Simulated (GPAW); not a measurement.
# Cost against accuracy in the optics of ZnSe (Stilleite)

How far do the settings move the optical read-outs of ZnSe (Stilleite)?

Program: GPAW 26.7.0. Level of theory: DFT, PBE, plane-wave PAW (GPAW data sets), scalar-relativistic, RPA, optical limit. Results are calculated unless marked as measured.

## Step 1: Set-up

The structure is cubic, space group F-43m (No. 216). The conventional cell has a = 5.668 Å, b = 5.668 Å, c = 5.668 Å, α = 90.00°, β = 90.00°, γ = 90.00°. Se has 4 Zn at 2.45 Å nearest. Nearest to Zn lie 4 Se at 2.45 Å. Farther neighbours and most contacts between anions are not listed.

## Step 2: Ground state

The self-consistent density comes first; it also tells whether there is a gap, which decides the occupations and the need for a Drude term.

This step: DFT, PBE, plane-wave PAW (GPAW data sets), scalar-relativistic, ground state (GPAW 26.7.0).

The input, gs.py:

```python
from ase import Atoms
from ase.dft.bandgap import bandgap
from gpaw import GPAW, PW, FermiDirac

atoms = Atoms(['Se', 'Zn'],
              cell=[[0.000000000000, 2.833800000000, 2.833800000000],
                    [2.833800000000, 0.000000000000, 2.833800000000],
                    [2.833800000000, 2.833800000000, 0.000000000000]],
              scaled_positions=[[0.750000000000, 0.750000000000, 0.750000000000],
                                [0.000000000000, 0.000000000000, 0.000000000000]],
              pbc=[True, True, True])
atoms.calc = GPAW(mode=PW(500), xc='PBE', kpts={'size': (7, 7, 7), 'gamma': True},
                  occupations=FermiDirac(0.05), maxiter=150, txt='gs.txt')
print('energy (eV)', atoms.get_potential_energy())
print('Fermi level (eV)', atoms.calc.get_fermi_level())
print('valence electrons', atoms.calc.get_number_of_electrons())
print('gap (eV)', bandgap(atoms.calc, output=None)[0])
print('direct gap (eV)', bandgap(atoms.calc, direct=True, output=None)[0])
atoms.calc.write('gs.gpw')
```

Run with:

```console
$ OMP_NUM_THREADS=1 python gs.py
```

Numbers of over 12 decimals in the logs are rounded to 6 here.

What it wrote:

```text
__  _  _
 | _ |_)|_||  |
 |__||  | ||/\| - 26.7.0

Versions:
  Python: 3.12.14
  ASE:    3.29.0
  Numpy:  2.5.5
  Scipy:  1.18.1
  Libxc:  7.0.0

Input parameters:
  mode=PW(ecut=500.0),
  kpts=MonkhorstPack(size=(7, 7, 7), gamma=True),
  maxiter=150,
  occupations=Occupations(name='fermi-dirac', width=0.05, fixmagmom=False),
  xc=XC(name='PBE')

Diagonalizing LCAO Hamiltonian
Converting LCAO to pw mode

[...]
|          1 |        -2.643 |     2.000 |
|          2 |        -2.643 |     2.000 |
[...]
|         11 |         9.684 |     0.000 |
|         12 |         9.684 |     0.000 |

Gap: 1.298 eV
Transition (v -> c):
  (s=0, k=0, n=8, [0.00, 0.00, 0.00]) -> (s=0, k=0, n=9, [0.00, 0.00, 0.00])
No difference between direct/indirect transitions

--- standard output ---
energy (eV) -6.094547
Fermi level (eV) 4.552242
valence electrons 18.0
gap (eV) 1.297981
direct gap (eV) 1.297981
[key lines of the parts left out:]
Converged in 9 steps
Free energy:      -6.094547
dipole moment: (-7.077853, -7.077853, -7.077853)  # |e|*Ang
```

Elapsed: 7.9 s, on 1 thread of Arm Neoverse V1, shared host; peak memory 0.14 GiB.

Read-outs, printed or worked out from the files:

```
energy                 : -6.095 eV
Fermi energy           : 4.552 eV
gap on the k-mesh      : 1.298 eV
direct gap on the mesh : 1.298 eV
electrons              : 18
```

There is a gap, 1.30 eV on this mesh (points off the mesh can give less), so no carriers' term is needed.

## Step 3: Bands for the response

The response needs many more empty bands than the density does.

This step: DFT, PBE, plane-wave PAW (GPAW data sets), scalar-relativistic, bands at fixed density (GPAW 26.7.0).

The input, nscf.py:

```python
from ase.dft.bandgap import bandgap
from gpaw import GPAW, FermiDirac

calc = GPAW('gs.gpw').fixed_density(kpts={'size': (11, 11, 11), 'gamma': True}, nbands=38, convergence={'bands': 32},
                                    occupations=FermiDirac(0.001), txt='nscf.txt')
print('gap (eV)', bandgap(calc, output=None)[0])
print('direct gap (eV)', bandgap(calc, direct=True, output=None)[0])
print('top band over the Fermi level (eV)', min(calc.get_eigenvalues(kpt=k)[31] for k in range(len(calc.get_ibz_k_points()))) - calc.get_fermi_level())
calc.write('full.gpw', mode='all')
```

Run with:

```console
$ OMP_NUM_THREADS=1 python nscf.py
```

What it wrote:

```text
Diagonalizing LCAO Hamiltonian
Converting LCAO to pw mode
convergence criteria:
- Maximum integral of absolute [eigenst]ate change: 4e-08 eV^2 / valence electron
maximum number of iterations: 150

SCF iterations
|iter     |      energy | eigst |  dens |
|iter:   1||             | +3.42 |       |
|iter:   2||             | +2.25 |       |
|iter:   3||             | +0.71 |       |
[...]
|iter:  21||             | -6.69 |       |
|iter:  22||             | -7.09 |       |
|iter:  23||             | -7.69c|       |
SCF steps: 23
  __  _  _
 | _ |_)|_||  |
 |__||  | ||/\| - 26.7.0

Versions:
  Python: 3.12.14
  ASE:    3.29.0
  Numpy:  2.5.5
  Scipy:  1.18.1
  Libxc:  7.0.0

Input parameters:
  mode=PW(ecut=500.0),
  convergence={'bands': 32},
  gpts=array([21, 21, 21]),
  kpts=MonkhorstPack(size=(11, 11, 11), gamma=True),
  maxiter=150,
  nbands=38,
  occupations=Occupations(name='fermi-dirac', width=0.001, fixmagmom=False),
  parallel={},
  xc=XC(name='PBE')

--- standard output ---
gap (eV) 1.297981
direct gap (eV) 1.297981
top band over the Fermi level (eV) 29.250074
```

Wall time 96 s (1 thread); peak memory 0.19 GiB.

## Step 4: Dielectric function, RPA

Transitions between filled and empty bands, summed over the zone, give the optical response, so mesh, band count and broadening shape it.

The induced potential is part of this response.

This step: DFT, PBE, plane-wave PAW (GPAW data sets), scalar-relativistic, RPA, optical limit (GPAW 26.7.0).

The input, df.py:

```python
from gpaw.response.df import DielectricFunction

df = DielectricFunction('full.gpw', frequencies={'type': 'nonlinear', 'domega0': 0.03, 'omega2': 8},
                        ecut=50,
                        eta=0.15,
                        nbands=32,
                        txt='df.txt')
for direction in ['x']:
    df.get_dielectric_function(xc='RPA', direction=direction, filename=f'df_{direction}.csv')
```

Run with:

```console
$ OMP_NUM_THREADS=1 python df.py
```

What it wrote:

```text
Using integrator: PointIntegrator
NonLinearFrequencyDescriptor(from 0.000 to 49.462 eV, 464 points)
Nonperiodic BCs:  [False False False]
Using integrator: PointIntegrator
NonLinearFrequencyDescriptor(from 0.000 to 49.462 eV, 464 points)
Nonperiodic BCs:  [False False False]

Calculating chi0 body with:
    Ground state adapter containing:
    Number of spins: 1
    Number of kpoints: 1331
    Number of irreducible kpoints: 56
    Number of completely occupied states: 9
    Number of partially occupied states: 9

    Linear response parametrization:
    q_c: [0.0, 0.0, 0.0]
[...]
Calculating chi0 optical extensions with:
    Ground state adapter containing:
    Number of spins: 1
    Number of kpoints: 1331
    Number of irreducible kpoints: 56
    Number of completely occupied states: 9
    Number of partially occupied states: 9

    Linear response parametrization:
    Number of frequency points: 464
    Planewave cutoff: 50.0
    Number of bands: 32
    Number of planewaves: 27
    Broadening (eta): 0.15
Integrating chi0 head and wings.

Symmetries of q_c:
    Direct symmetries (Uq -> q): 24
    Indirect symmetries (TUq -> q): 24
In total 48 allowed symmetries.

56 groups of equivalent kpoints. 95.792637% reduction.

Integral kind: spectral function wings
```

Elapsed: 8.8 s, on 1 thread; peak memory 0.23 GiB.

This step gave:

* electronic dielectric constant ε∞, mean over x, y and z (by symmetry where fewer were run): 6.984

The Im ε, E ∥ x has structure finer than the step of the table below, so its rows give means over 0.5 eV, whole bins alone (the curve runs from 0 to 14.0 eV). Peaks (eV: height): 3.38: 7.03, 4.02: 7.99, 5.37: 11.0, 7.55: 6.22.

Sum at mesh points, not converged in k; values under the direct gap are tails of Lorentzian lines. The Im ε, E ∥ x by photon energy; means over each step:

photon energy (eV), Im ε, E ∥ x and a bar:
```
      0.5        0.1 
      1.0        0.5 #
      1.5        0.9 ##
      2.0        1.7 #####
      2.5        1.9 #####
      3.0        3.2 #########
      3.5        5.6 ################
      4.0        6.9 ####################
      4.5        5.6 ################
      5.0        7.5 ######################
      5.5       10.3 ##############################
      6.0        9.2 ###########################
      6.5        4.8 ##############
      7.0        5.4 ################
      7.5        5.8 #################
      8.0        4.4 #############
      8.5        3.7 ##########
      9.0        2.9 ########
      9.5        2.4 #######
     10.0        2.0 ######
     10.5        2.0 ######
     11.0        1.5 ####
     11.5        1.4 ####
     12.0        1.4 ####
     12.5        1.1 ###
     13.0        1.0 ###
     13.5        0.8 ##
```

## Step 5: Scissors of 0.4 eV

The gap is opened by hand; the transitions move up and the static response falls.

df.py, as its differences from that of step 4:

```diff
@@ -6,2 +6,3 @@
                         nbands=32,
+                        eshift=0.4,
                         txt='df.txt')
```

Run with:

```console
$ OMP_NUM_THREADS=1 python df.py
```

What it wrote:

```text
Using integrator: PointIntegrator
NonLinearFrequencyDescriptor(from 0.000 to 49.462 eV, 464 points)
Nonperiodic BCs:  [False False False]
Using integrator: PointIntegrator
NonLinearFrequencyDescriptor(from 0.000 to 49.462 eV, 464 points)
Nonperiodic BCs:  [False False False]

Calculating chi0 body with:
    Ground state adapter containing:
    Number of spins: 1
    Number of kpoints: 1331
    Number of irreducible kpoints: 56
    Number of completely occupied states: 9
    Number of partially occupied states: 9

    Linear response parametrization:
    q_c: [0.0, 0.0, 0.0]
[...]
Calculating chi0 optical extensions with:
    Ground state adapter containing:
    Number of spins: 1
    Number of kpoints: 1331
    Number of irreducible kpoints: 56
    Number of completely occupied states: 9
    Number of partially occupied states: 9

    Linear response parametrization:
    Number of frequency points: 464
    Planewave cutoff: 50.0
    Number of bands: 32
    Number of planewaves: 27
    Broadening (eta): 0.15
Integrating chi0 head and wings.

Symmetries of q_c:
    Direct symmetries (Uq -> q): 24
    Indirect symmetries (TUq -> q): 24
In total 48 allowed symmetries.

56 groups of equivalent kpoints. 95.792637% reduction.

Integral kind: spectral function wings
```

Elapsed: 8.6 s, on 1 thread; peak memory 0.23 GiB.

This step gave:

- electronic dielectric constant ε∞, mean over x, y and z (by symmetry where fewer were run): 6.495
- main peak of Im epsilon, first axis: 5.773 eV

The Im ε has structure finer than the step of the table below, so its rows give means over 0.5 eV, whole bins alone (the curve runs from 0 to 14.0 eV). Peaks (eV: height): base run 3.38: 7.03, 4.02: 7.99, 5.37: 11.0, 7.55: 6.22; scissors of 0.4 eV 3.76: 6.95, 4.42: 7.99, 5.77: 11.0, 7.97: 6.26.

The runs together. Table of Im ε by photon energy; means over each step:

```tsv
photon energy (eV)	base run	scissors of 0.4 eV
0.5	0.0852	0.0484
1.0	0.459	0.134
1.5	0.851	0.690
2.0	1.68	0.785
2.5	1.92	1.82
3.0	3.16	2.14
3.5	5.57	3.87
4.0	6.86	5.53
4.5	5.61	6.82
5.0	7.51	5.89
5.5	10.3	8.18
6.0	9.15	10.3
6.5	4.81	8.34
7.0	5.39	4.52
7.5	5.76	5.63
8.0	4.36	5.67
8.5	3.67	4.19
9.0	2.85	3.52
9.5	2.36	2.68
10.0	2.04	2.32
10.5	1.98	2.08
11.0	1.54	1.90
11.5	1.36	1.49
12.0	1.43	1.39
12.5	1.10	1.39
13.0	0.961	1.06
13.5	0.825	0.949
```

ε∞ goes from 6.98 to 6.50, at about the same cost with the bands' step included (this step alone took 8.6 s, against 8.8 s).

## Step 6: Scissors of 0.8 eV

df.py, as its differences from that of step 5:

```diff
@@ -6,3 +6,3 @@
                         nbands=32,
-                        eshift=0.4,
+                        eshift=0.8,
                         txt='df.txt')
```

Run with:

```console
$ OMP_NUM_THREADS=1 python df.py
```

What it wrote:

```text
Using integrator: PointIntegrator
NonLinearFrequencyDescriptor(from 0.000 to 49.462 eV, 464 points)
Nonperiodic BCs:  [False False False]
Using integrator: PointIntegrator
NonLinearFrequencyDescriptor(from 0.000 to 49.462 eV, 464 points)
Nonperiodic BCs:  [False False False]

Calculating chi0 body with:
    Ground state adapter containing:
    Number of spins: 1
    Number of kpoints: 1331
    Number of irreducible kpoints: 56
    Number of completely occupied states: 9
    Number of partially occupied states: 9

    Linear response parametrization:
    q_c: [0.0, 0.0, 0.0]
[...]
Calculating chi0 optical extensions with:
    Ground state adapter containing:
    Number of spins: 1
    Number of kpoints: 1331
    Number of irreducible kpoints: 56
    Number of completely occupied states: 9
    Number of partially occupied states: 9

    Linear response parametrization:
    Number of frequency points: 464
    Planewave cutoff: 50.0
    Number of bands: 32
    Number of planewaves: 27
    Broadening (eta): 0.15
Integrating chi0 head and wings.

Symmetries of q_c:
    Direct symmetries (Uq -> q): 24
    Indirect symmetries (TUq -> q): 24
In total 48 allowed symmetries.

56 groups of equivalent kpoints. 95.792637% reduction.

Integral kind: spectral function wings
```

It took 8.9 s on 1 thread; peak memory 0.23 GiB.

Read-outs, printed or worked out from the files:

* electronic dielectric constant ε∞, mean over x, y and z (by symmetry where fewer were run): 6.097
* main peak of Im epsilon, first axis: 6.176 eV

The Im ε has structure finer than the step of the table below, so its rows give means over 0.25 eV, whole bins alone (the curve runs from 0 to 14.0 eV). Peaks (eV: height): base run 3.385: 7.03, 4.024: 7.99, 5.367: 11.0, 7.554: 6.22; scissors of 0.8 eV 4.200: 6.99, 4.840: 7.95, 6.177: 11.0, 8.392: 6.23.

The runs together. The Im ε by photon energy; means over each step:

```tsv
photon energy (eV)	base run	scissors of 0.8 eV
0.25	0.0365	0.0156
0.50	0.0818	0.0323
0.75	0.158	0.0515
1.00	0.375	0.0756
1.25	1.07	0.110
1.50	0.759	0.170
1.75	0.778	0.330
2.00	1.99	0.966
2.25	1.67	0.898
2.50	1.90	0.710
2.75	2.48	1.74
3.00	2.97	1.85
3.25	5.16	1.79
3.50	5.63	2.39
3.75	5.38	2.88
4.00	7.54	4.47
4.25	5.96	6.08
4.50	5.43	5.05
4.75	6.53	7.35
5.00	7.38	6.38
5.25	9.30	5.40
5.50	10.3	6.24
5.75	10.2	7.33
6.00	9.64	8.67
6.25	6.54	10.5
6.50	4.60	10.3
6.75	4.36	9.90
7.00	5.63	7.26
7.25	5.69	4.82
7.50	5.93	4.35
7.75	5.30	5.38
8.00	4.31	5.82
8.25	3.98	5.83
8.50	3.65	5.61
8.75	3.27	4.50
9.00	2.87	3.99
9.25	2.38	3.84
9.50	2.44	3.33
9.75	2.13	3.01
10.00	2.00	2.47
10.25	2.16	2.46
10.50	1.94	2.23
10.75	1.77	2.00
11.00	1.52	2.17
11.25	1.42	2.01
11.50	1.33	1.85
11.75	1.44	1.56
12.00	1.47	1.47
12.25	1.25	1.36
12.50	1.09	1.42
12.75	1.00	1.51
13.00	0.952	1.31
13.25	0.926	1.12
13.50	0.801	1.03
13.75	0.806	0.962
```

ε∞ goes from 6.98 to 6.10, at about the same cost with the bands' step included (this step alone took 8.9 s, against 8.8 s).

## Step 7: Scissors of 1.2 eV

A scissors shift moves all empty bands up rigidly, as a cheap stand-in for the quasiparticle correction.

df.py, as its differences from that of step 6:

```diff
@@ -6,3 +6,3 @@
                         nbands=32,
-                        eshift=0.8,
+                        eshift=1.2,
                         txt='df.txt')
```

Run with:

```console
$ OMP_NUM_THREADS=1 python df.py
```

What it wrote:

```text
Using integrator: PointIntegrator
NonLinearFrequencyDescriptor(from 0.000 to 49.462 eV, 464 points)
Nonperiodic BCs:  [False False False]
Using integrator: PointIntegrator
NonLinearFrequencyDescriptor(from 0.000 to 49.462 eV, 464 points)
Nonperiodic BCs:  [False False False]

Calculating chi0 body with:
    Ground state adapter containing:
    Number of spins: 1
    Number of kpoints: 1331
    Number of irreducible kpoints: 56
    Number of completely occupied states: 9
    Number of partially occupied states: 9

    Linear response parametrization:
    q_c: [0.0, 0.0, 0.0]
[...]
Calculating chi0 optical extensions with:
    Ground state adapter containing:
    Number of spins: 1
    Number of kpoints: 1331
    Number of irreducible kpoints: 56
    Number of completely occupied states: 9
    Number of partially occupied states: 9

    Linear response parametrization:
    Number of frequency points: 464
    Planewave cutoff: 50.0
    Number of bands: 32
    Number of planewaves: 27
    Broadening (eta): 0.15
Integrating chi0 head and wings.

Symmetries of q_c:
    Direct symmetries (Uq -> q): 24
    Indirect symmetries (TUq -> q): 24
In total 48 allowed symmetries.

56 groups of equivalent kpoints. 95.792637% reduction.

Integral kind: spectral function wings
```

Run time: 8.7 s. Hardware: 1 thread; peak memory 0.23 GiB.

Numbers from this step:

- electronic dielectric constant ε∞, mean over x, y and z (by symmetry where fewer were run): 5.765
- main peak of Im epsilon, first axis: 6.573 eV

The Im ε has structure finer than the step of the table below, so its rows give means over 0.5 eV, whole bins alone (the curve runs from 0 to 14.0 eV). Peaks (eV: height): base run 3.38: 7.03, 4.02: 7.99, 5.37: 11.0, 7.55: 6.22; scissors of 1.2 eV 4.56: 6.95, 5.22: 8.01, 6.55: 10.9, 8.77: 6.28.

The runs together. Table of Im ε by photon energy; means over each step:

```tsv
photon energy (eV)	base run	scissors of 1.2 eV
0.5	0.0852	0.0239
1.0	0.459	0.0530
1.5	0.851	0.0993
2.0	1.68	0.241
2.5	1.92	0.931
3.0	3.16	1.14
3.5	5.57	1.85
4.0	6.86	2.59
4.5	5.61	5.20
5.0	7.51	6.05
5.5	10.3	6.01
6.0	9.15	6.70
6.5	4.81	9.44
7.0	5.39	10.1
7.5	5.76	6.31
8.0	4.36	4.80
8.5	3.67	5.83
9.0	2.85	5.18
9.5	2.36	3.96
10.0	2.04	3.22
10.5	1.98	2.48
11.0	1.54	2.15
11.5	1.36	2.11
12.0	1.43	1.73
12.5	1.10	1.43
13.0	0.961	1.47
13.5	0.825	1.24
```

ε∞ goes from 6.98 to 5.76, at about the same cost with the bands' step included (this step alone took 8.7 s, against 8.8 s).

[end of part 1 of 2]

[Machine, clock and banner lines and Python warnings are left out of the logs.]

[Logs are printed without paths, hosts, clocks, repeated set-up lines and the standing remarks that a program may print on its own settings, such as how far it seeks lower states.]

[Hosts, paths, dates, database ids (printed as entryN), source tags and the programs' standing remarks are cut or masked in the printed files.]
